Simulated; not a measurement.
# SnO2 (P4_2/mnm):V_Sn-H2, thermodynamic levels from a 72-atom cell

Aim: at which Fermi levels does V_Sn-H2 in SnO2 (P4_2/mnm) change its charge? The model is a cell of 72 host atoms with 1 Sn taken out and 2 H put in.

Method: place-levels on PBEsol runs: charge-transition levels and formation energies with image-charge correction and potential alignment at the atomic sites; PAW set soft_1.

The experiments to compare with:

“Effect of Cu F Co-doping on the Properties of AgSnO2 Contact” (2019, pmc:6679235) quotes from earlier work for SnO2, rutile (undoped SnO2, literature value): band gap (band gap of intrinsic SnO2, quoted experimental value) 3.6 eV [Literature value cited in passing in the theory part; measurement method, temperature and …].

In doubt: warnings of the run leave room for a lower electronic state (in some of the runs), so energies may not be the lowest and differences between runs may mislead.

## 1. Starting point

The cell holds 73 atoms: 23 Sn, 48 O and 2 H. Its edges and angles: a = 9.537 Å, b = 9.538 Å, c = 9.634 Å, α = 90.0°, β = 90.0°, γ = 90.0°. It derives from SnO2 (space group P4_2/mnm). Nearest the centre at fractional (0.500, 0.500, 0.667): H73 at 1.08 Å, H72 at 1.08 Å, O18 at 2.07 Å, O68 at 2.07 Å, O47 at 2.07 Å, O28 at 2.07 Å, O53 at 2.07 Å, O34 at 2.07 Å.

Known beforehand: the electronic dielectric constant, (4.60, 4.60, 4.91), and the static one, (13.48, 13.48, 10.41), from a response run on this crystal (DFPT, PBEsol) at that run's own cell.

The cell's shortest repeat is 9.5 Å.

## 2. What was run first

A transition level is the Fermi level at which two charge states cost the same, so each charge needs its own total energy, at its own relaxed structure.

Each atom starts 0.05 Å or so off its site in a random direction: a symmetric start keeps its symmetry, and would miss off-centre moves and Jahn–Teller distortions. Forces are taken at one point at (¼, ¼, ¼). The cell holds 2 electrons more than the neutral one, with a uniform background that keeps it neutral on the whole.

The sampling was tested on the host first: at the k-points planned (1x1x1 shifted 0.25 0.25 0.25) its energy lies 0.000 eV an atom from the dense-mesh value, under the bound of 0.02 eV set for this test; that bounds the host's error, not the defect's.

One of the inputs; charge, spin and start change from state to state.

The input, qm2.relax/input.yaml:

```yaml
crystal:
  lattice:
    - [9.53658641, 0.0, 0.0]
    - [0.0, 9.53787139, 0.0]
    - [0.0, 0.0, 9.63413874]
  atoms:
    - { symbol: Sn, position: [0.25, 0.25, 0.16666667] }
    - { symbol: Sn, position: [0.0, 0.0, 0.0] }
[... 4 atom lines left out ...]
    - { symbol: Sn, position: [0.25, 0.25, 0.5] }
[... 5 atom lines left out ...]
    - { symbol: Sn, position: [0.25, 0.25, 0.83333333] }
[... 4 atom lines left out ...]
    - { symbol: O, position: [0.3468744, 0.34682954, 0.66666667] }
[... 9 atom lines left out ...]
    - { symbol: O, position: [0.4031256, 0.59682954, 0.5] }
[... 2 atom lines left out ...]
    - { symbol: Sn, position: [0.25, 0.75, 0.83333333] }
[... 1 atom line left out ...]
    - { symbol: O, position: [0.1531256, 0.65317046, 0.66666667] }
    - { symbol: O, position: [0.4031256, 0.59682954, 0.83333333] }
[... 1 atom line left out ...]
    - { symbol: O, position: [0.3468744, 0.84682954, 0.66666667] }
[... 6 atom lines left out ...]
    - { symbol: Sn, position: [0.75, 0.25, 0.5] }
[... 3 atom lines left out ...]
    - { symbol: O, position: [0.5968744, 0.40317046, 0.5] }
[... 1 atom line left out ...]
    - { symbol: Sn, position: [0.75, 0.25, 0.83333333] }
[... 1 atom line left out ...]
    - { symbol: O, position: [0.6531256, 0.15317046, 0.66666667] }
[... 1 atom line left out ...]
    - { symbol: O, position: [0.5968744, 0.40317046, 0.83333333] }
    - { symbol: O, position: [0.8468744, 0.34682954, 0.66666667] }
[... 1 atom line left out ...]
    - { symbol: Sn, position: [0.5, 0.5, 0.0] }
[... 4 atom lines left out ...]
    - { symbol: Sn, position: [0.75, 0.75, 0.5] }
    - { symbol: Sn, position: [0.5, 0.5, 0.33333333] }
[... 5 atom lines left out ...]
    - { symbol: O, position: [0.6531256, 0.65317046, 0.66666667] }
[... 3 atom lines left out ...]
    - { symbol: H, position: [0.445669, 0.546712, 0.579659] }
    - { symbol: H, position: [0.554331, 0.453288, 0.579659] }
  host:
    repeats: [2, 2, 3]
    atoms:
      - { symbol: Sn, position: [0.5, 0.5, 0.5] }
      - { symbol: Sn, position: [0.0, 0.0, 0.0] }
      - { symbol: O, position: [0.3062512, 0.30634092, 0.0] }
      - { symbol: O, position: [0.8062512, 0.19365908, 0.5] }
      - { symbol: O, position: [0.1937488, 0.80634092, 0.5] }
      - { symbol: O, position: [0.6937488, 0.69365908, 0.0] }
total_charge: -2
basis:
  ecutwfc: 420
  xc_grid: 2
hamiltonian:
  xc: pbesol
  pseudopotentials: { kind: paw, paw: { folder: soft_1 }, xc_functional: pbe }
kpoints:
  mp_grid: { grid: [1, 1, 1], shift: [0.25, 0.25, 0.25] }
scf:
  occupations: { method: fixed }
  max_iter: 60
output:
  forces: true
  charged_corrections:
    epsilon: [4.6, 4.6, 4.91]
    static_epsilon: [13.48, 13.48, 10.41]
    defect_position: [0.5, 0.5, 0.666667]
relax:
  f_tol: 0.02
  max_steps: 80
  random_displacement: { amplitude: 0.05, seed: 735 }
checkpoint:
  write: "../qm2.relax.run"
  compress: false
  write_wavefunctions: true
  write_every: 100000
```

The run is started by

```sh
> dft run input.yaml --threads 4 --pin off --max-ram 15073MiB --backend cpu --events-out ev --progress --plain --runs-dir out
```

The relaxed structure is kept and the sampling changed to a 2×2×2 shifted mesh.

The run of this state that the levels use, under PBEsol:

The input, qm2.point/input.yaml:

```yaml
crystal:
  checkpoint: "../qm2.relax.run"
  host: checkpoint
total_charge: -2
basis:
  ecutwfc: 420
  xc_grid: 2
hamiltonian:
  xc: pbesol
  pseudopotentials: { kind: paw, paw: { folder: soft_1 }, xc_functional: pbe }
kpoints:
  mp_grid: { grid: [2, 2, 2], shift: [0.5, 0.5, 0.5] }
scf:
  occupations: { method: fermi_dirac, width: 0.01 }
  max_iter: 60
output:
  forces: true
  eigenvalues: true
  charged_corrections:
    epsilon: [4.6, 4.6, 4.91]
    static_epsilon: [13.48, 13.48, 10.41]
    defect_position: [0.5, 0.5, 0.666667]
  eigenstates: { localisation: true }
  populations: true
  band_densities: [{ bands: [v1, v1] }, { bands: [c1, c1] }]
  write_density: true
  write_potential: true
  volumetric_format: npy
checkpoint:
  read: "../qm2.relax.run"
  write: "../qm2.point.run"
  compress: false
  write_wavefunctions: false
  write_every: 100000
```

Relaxations under PBEsol at one point at (¼, ¼, ¼); times on 4 threads of AMD EPYC 7571, shared host:

| charge | moment (μB) | occupations | outcome | steps | largest displacement against the far atoms (Å) | time |
| --- | --- | --- | --- | --- | --- | --- |
| −2 | 0 | fixed | converged | 10 | 0.70 | 8.6 min |
| −2 | 2 | fixed | converged | 11 | 0.69 | 28 min |
| −1 | 1 | fixed | converged | 11 | 0.68 | 23 min |
| 0 | 0 | fixed | converged | 8 | 0.66 | 8.6 min |
| 0 | 2 | fixed | converged | 10 | 0.66 | 24 min |
| +1 | 1 | fixed | not converged | - | - | 13 min |
| +1 | 1 | fermi-dirac | converged | 10 | 0.62 | 47 min |

Single points under PBEsol at a 2×2×2 shifted mesh; times on 4 threads of AMD EPYC 7571, shared host:

| charge | moment (μB) | occupations | outcome | time |
| --- | --- | --- | --- | --- |
| −2 | 0 | fermi-dirac | converged | 6.8 min |
| −2 | 2 | fermi-dirac | converged | 17 min |
| −1 | 1 | fermi-dirac | converged | 16 min |
| 0 | 0 | fermi-dirac | converged | 7.6 min |
| 0 | 2 | fermi-dirac | converged | 17 min |
| +1 | 1 | fermi-dirac | converged | 20 min |

Distances (Å) from the ideal centre to the nearest atoms after relaxation with PBEsol:

```
charge  moment (μB)      1.      2.      3.      4.      5.      6.
    −2            0  H 1.45  H 1.46  O 2.07  O 2.08  O 2.09  O 2.09
    −2            2  H 1.43  H 1.44  O 2.05  O 2.05  O 2.07  O 2.08
    −1            1  H 1.43  H 1.45  O 2.06  O 2.07  O 2.09  O 2.09
     0            0  H 1.42  H 1.43  O 2.06  O 2.06  O 2.08  O 2.09
     0            2  H 1.43  H 1.44  O 2.05  O 2.05  O 2.08  O 2.09
    +1            1  H 1.41  H 1.42  O 2.05  O 2.05  O 2.08  O 2.09
```

## 3. Placing the levels, PBEsol

A charged cell interacts with its images and the background, and its potential has another zero than the host's. place-levels removes the first by a point-charge model, screened by the static dielectric constant since the ions have relaxed around the charge, and the second by comparing potentials at atoms far from the defect.

The host is a run of the defect-free crystal in the same cutoffs, grids and k-points, so that basis and sampling errors cancel in part in the differences. The host is run in a cell of 6 atoms on a matching mesh. Its band edges are searched through the zone by a band path, so the gap is smaller than, or equal to, that on the mesh. Chemical potentials are energies per atom of Sn (alpha-Sn (diamond)) and H (H2 molecule), run with the same functional and cutoff.

The input, levels.point.yaml:

```yaml
host:
  run: host.point.run
states: [qm2.point.run, qm2_M2.point.run, qm1_M1.point.run, q0.point.run, q0_M2.point.run, qp1_M1.point.run]
geometry_from:
  qm2.point.run: qm2.relax.run
  qm2_M2.point.run: qm2_M2.relax.run
  qm1_M1.point.run: qm1_M1.relax.run
  q0.point.run: q0.relax.run
  q0_M2.point.run: q0_M2.relax.run
  qp1_M1.point.run: qp1_M1.relax_smeared.run
  host.point.run: host.relax.run
chemical_potentials:
  Sn:
    energy: -5949.821898
    dataset: <sha256 of the dataset>
  H:
    energy: -15.609228
    dataset: "<sha256 of the dataset>"
epsilon: [4.6, 4.6, 4.91]
static_epsilon: [13.48, 13.48, 10.41]
vertical:
  - { from: qm2.point.run, to: qm2.point_neutral.run }
  - { from: qm2_M2.point.run, to: qm2_M2.point_neutral.run }
  - { from: qm1_M1.point.run, to: qm1_M1.point_neutral.run }
  - { from: qp1_M1.point.run, to: qp1_M1.point_neutral.run }
```

The run is started by

```sh
> dft place-levels levels.point.yaml -- --threads 4 --pin off --max-ram 15073MiB
```

Numbers of over 12 decimals in the logs are rounded to 6 here.

Log:

```text
[... repeated set-up lines and file paths are left out, and long positions are rounded to six places ...]
(+1/0) 0.011 eV beneath the valence edge (-0.308 eV without the band-filling correction), in the valence band
(0/-1) 0.100 eV above the valence edge, 0.824 eV under the conduction edge
(-1/-2) 0.638 eV above the valence edge, 0.287 eV under the conduction edge
formation energy of charge +1: +6.081 eV with the Fermi level at the valence edge
formation energy of charge 0: +6.070 eV with the Fermi level at the valence edge
formation energy of charge -1: +6.170 eV with the Fermi level at the valence edge
formation energy of charge -2: +6.808 eV with the Fermi level at the valence edge
vertical -2 to 0: no energy, since no alignment is typed
  the change from vertical[0].from (qm2.point.run) to vertical[0].to (qm2.point_neutral.run): by its potential at epsilon [4.6, 4.6, 4.91] it stands at 0.498 0.500 0.822, with an rms radius of about 4.8 Å (3.0 2.9 2.4 Å across the planes of the cell's [...]
vertical -2 to 0: no energy, since no alignment is typed
  the change from vertical[1].from (qm2_M2.point.run) to vertical[1].to (qm2_M2.point_neutral.run): by its potential at epsilon [4.6, 4.6, 4.91] it is spread over the cell along a vector, with an rms radius of about 7.5 Å (4.5 4.6 3.9 Å across the planes of [...]
vertical -1 to 0: no energy, since no alignment is typed
  the change from vertical[2].from (qm1_M1.point.run) to vertical[2].to (qm1_M1.point_neutral.run): by its potential at epsilon [4.6, 4.6, 4.91] it is spread over the cell along a vector, with an rms radius of about 6.8 Å (4.6 3.8 3.3 Å across the planes of [...]
vertical +1 to 0: no energy, since no alignment is typed
[...]
of states[0] (qm2.point.run): it parts from the run at its places by a charge that spreads by about 3 Å along one vector (1.7 Å or more is wide), by its potential at epsilon [4.6, 4.6, 4.91], taken for that of held ions (one typed too small widens it), [...]
  of states[3] (q0.point.run): its displacements don't fall off away from the defect: farther atoms stand 0.012 Å off the host's places. [...]
  of states[1] (qm2_M2.point.run): it parts from the run at its places by a charge that spreads by about 4.6 Å along one vector (1.7 Å or more is wide), by its potential at epsilon [4.6, 4.6, 4.91], taken for that of held ions (one typed too small widens it), [...]
  of vertical[0].from (qm2.point.run): its displacements don't fall off away from the defect: farther atoms stand 0.018 Å off the host's places. [...]
  of vertical[0].to (qm2.point_neutral.run): its displacements don't fall off away from the defect: farther atoms stand 0.018 Å off the host's places. [...]
  of vertical[1].from (qm2_M2.point.run): its displacements don't fall off away from the defect: farther atoms stand 0.013 Å off the host's places. [...]
  vertical[1].to (qm2_M2.point_neutral.run): levels filled in part (TS 0.002 eV): its energy is of no whole electron's
  of vertical[1].to (qm2_M2.point_neutral.run): its displacements don't fall off away from the defect: farther atoms stand 0.013 Å off the host's places. [...]
  of vertical[2].from (qm1_M1.point.run): its displacements don't fall off away from the defect: farther atoms stand 0.013 Å off the host's places. [...]
  vertical[2].to (qm1_M1.point_neutral.run): levels filled in part (TS 0.002 eV): its energy is of no whole electron's
  of vertical[2].to (qm1_M1.point_neutral.run): its displacements don't fall off away from the defect: farther atoms stand 0.013 Å off the host's places. [...]
  vertical[3].from (qp1_M1.point.run): levels filled in part (TS 0.004 eV): its energy is of no whole electron's
  of vertical[3].from (qp1_M1.point.run): of the run under geometry_from: minimisation_begun
  vertical[3].to (qp1_M1.point_neutral.run): levels filled in part (TS 0.006 eV): its energy is of no whole electron's
```

Elapsed: 2.2 s, on 4 threads of AMD EPYC 7571, shared host.

Levels between the charges placed, in eV above the valence top:

|  | gap (eV) | (+1/0) | (0/−1) | (−1/−2) |
| --- | --- | --- | --- | --- |
| PBEsol | 0.92 | -0.01 | 0.10 | 0.64 |

Corrections by state:

| charge | moment (μB) | image terms and alignment (eV) | band filling (eV) | ε used | over the lowest of its charge, as the program ranks them, band filling apart (eV) |
| --- | --- | --- | --- | --- | --- |
| +1 | 1.0 | -0.366 | -0.297 | principal values (10.41, 13.48, 13.48) | 0.000 |
| 0 | 2.0 | 0.000 | - | - | 0.000 |
| −1 | 1.0 | 0.580 | - | principal values (10.41, 13.48, 13.48) | 0.000 |
| −2 | 0.0 | 1.417 | - | principal values (10.41, 13.48, 13.48) | 0.000 |
| 0 | 0.0 | 0.000 | - | - | 0.115 |
| −2 | 2.0 | 1.314 | - | principal values (10.41, 13.48, 13.48) | 1.812 |

The charged structures listed were also run neutral, and place-levels reads from each pair, by the potential or the spins, how wide the charge is by which they differ; that can be the carrier of either run.

```
charge  rms radius (Å)  spread where it is widest against the cell (Å)  wide from (Å)  reading
    +1             2.0                                            1.32           1.65   narrow
    −1             6.8                                            4.61           1.65     wide
    −2             4.8                                            3.03           1.65     wide
```

The neutral runs of these pairs need not share the spin of the lowest neutral state, and very wide values only mean spread over the cell.

From the program's caveats on the states, each cut to its opening words:

- charge +1 (1 μB): a band-filling correction moves a carrier to the host's band edge, which changes its energy by -0.297 eV
- charge −1 (1 μB), −2 (2 μB): it parts from the run at its places by a charge that spreads by about 4.6 Å along one vector (1.7 Å or more is wide), by its potential at epsilon [4.6, 4.6, [...]
- charge −1 (1 μB), −2 (2 μB): its displacements don't fall off away from the defect: farther atoms stand 0.013 Å off the host's places
- charge −2: it parts from the run at its places by a charge that spreads by about 3 Å along one vector (1.7 Å or more is wide), by its potential at epsilon [4.6, 4.6, [...]
- charge −2: its displacements don't fall off away from the defect: farther atoms stand 0.018 Å off the host's places
- charge 0: its displacements don't fall off away from the defect: farther atoms stand 0.012 Å off the host's places
- charge −2 (2 μB): its alignment with the host at atomic sites is doubtful: the mean over the far sites moves by -0.0503 eV from their farther parts to their nearer, more than [...]
- charge −2 (2 μB): its moments are held at its close (magnetization.spin_locking), by a field of 0.989 eV a Bohr magneton, and its energy and levels are of the state that this [...]

The host's formation energy from the elements is -1.738 eV per atom; it sets how far the chemical potentials can move.

Limit set by the element alone; other compounds of these elements are not counted. Chemical potentials from the elements' reference states: O 0.00 eV, Sn -5.21 eV, H 0.00 eV. Formation energy by charge state (O-rich; gap 0.92 eV):

| charge | at valence top (eV) | at conduction bottom (eV) | correction included (eV) |
| --- | --- | --- | --- |
| +1 | 0.87 | 1.79 | -0.66 |
| 0 | 0.86 | 0.86 | 0.00 |
| −1 | 0.96 | 0.03 | 0.58 |
| −2 | 1.59 | -0.26 | 1.42 |

Fermi level (eV), lowest formation energy (eV) and a bar from the least value:
```
     0.00       0.86 ##############################
     0.08       0.86 ##############################
     0.17       0.79 ############################
     0.25       0.70 ##########################
     0.34       0.62 ########################
     0.42       0.54 #####################
     0.50       0.45 ###################
     0.59       0.37 #################
     0.67       0.25 ##############
     0.76       0.08 #########
     0.84      -0.09 #####
     0.92      -0.26
```

Limit set by the element alone; other compounds of these elements are not counted. Chemical potentials from the elements' reference states: Sn 0.00 eV, O -2.61 eV, H 0.00 eV. Formation energies (Sn-rich), with the Fermi level at the valence top and at the conduction bottom (gap 0.92 eV):

```
charge  at valence top (eV)  at conduction bottom (eV)  correction included (eV)
    +1                 6.08                       7.01                     -0.66
     0                 6.07                       6.07                      0.00
    −1                 6.17                       5.25                      0.58
    −2                 6.81                       4.96                      1.42
```

(Fermi level (eV), lowest formation energy (eV)): (0.00, 6.07), (0.08, 6.07), (0.17, 6.00), (0.25, 5.92), (0.34, 5.83), (0.42, 5.75), (0.50, 5.67), (0.59, 5.58), (0.67, 5.46), (0.76, 5.30), (0.84, 5.13), (0.92, 4.96)

## 4. Results

| Property | Result |
| --- | --- |
| gap of the host | 0.92 eV (PBEsol) |
| level (plus 1/0) | 0.01 eV below the valence top (-0.31 eV above the valence top without the band-filling term) |
| level (0/minus 1) | 0.10 eV above the valence top |
| level (minus 1/minus 2) | 0.64 eV above the valence top |
| lowest of the charges placed, just above the valence top (0.02 eV) | 0 |
| lowest of the charges placed, just below the conduction bottom (0.02 eV) | −2 |
| lowest formation energy at mid-gap of the charges run, O-rich | 0.49 eV |
| lowest formation energy at mid-gap of the charges run, Sn-rich | 5.71 eV |

**Reading.** Of the charges placed (−2, −1, 0 and +1), the lowest changes at 0.10 eV (0/−1) and 0.64 eV (−1/−2) above the valence top, in a gap of 0.92 eV. (0/−1) and (−1/−2) lie nearer to a band edge than the share of the finite-size correction in them (0.58 and 0.84 eV), and that correction holds for a localised charge alone. (0/−1) lies 0.10 eV from a band edge, less than the doubt on such levels. Charges below −2 were not placed, so these runs say nothing of levels that involve them. States placed: +1 at 1 μB; 0 at 2 μB and 0 μB; −1 at 1 μB; −2 at 0 μB and 2 μB. Other spin states or structures, where not listed, weren't placed. The program finds carriers beyond a band edge of the host and adds a band-filling term at charge +1 (-0.30 eV); steps to such a charge show no bound level, and a defect level inside a band would be read the same way. H is taken at its element; compounds, which aren't counted here, bound the chemical potentials and would shift these formation energies. The program doubts the alignment of potentials for at least one state, a sign that the cell is small. Limits: PBEsol makes the gap too small and tends to spread out bound carriers; where a gas molecule sets a chemical potential or the host's formation energy, its binding is uncorrected; spin–orbit coupling, which can matter with heavy atoms, is left out.

Comparison with the measured values:

| quantity | measured | PBEsol |
| --- | --- | --- |
| band gap (least gap of the host) (eV) | 3.6 | 0.92 (-2.68 eV) |

Measured values from pmc:6679235 (2019).

**Verdict.** The band gap is off by -2.68 eV. Local and semilocal functionals usually give gaps below the measured ones. Spin-orbit coupling, left out here, can change the gap with such heavy elements. Zero-point and thermal motion shift the measured gap.

[Logs are printed without paths, hosts, clocks, repeated set-up lines and the standing remarks that a program may print on its own settings, such as how far it seeks lower states.]

[Hosts, paths, dates, database ids (printed as entryN), source tags and the programs' standing remarks are cut or masked in the printed files.]

[Where a table of states has a column of steps, it counts the stored structures, which are thinned; the runs took as many ionic steps or more.]

[A defect's name tells the site on which it was built; relaxed atoms can leave that site.]

[For some hosts the program warned that the k-mesh of the response run may be too coarse for force constants and the static dielectric constant; such warnings are not shown here.]
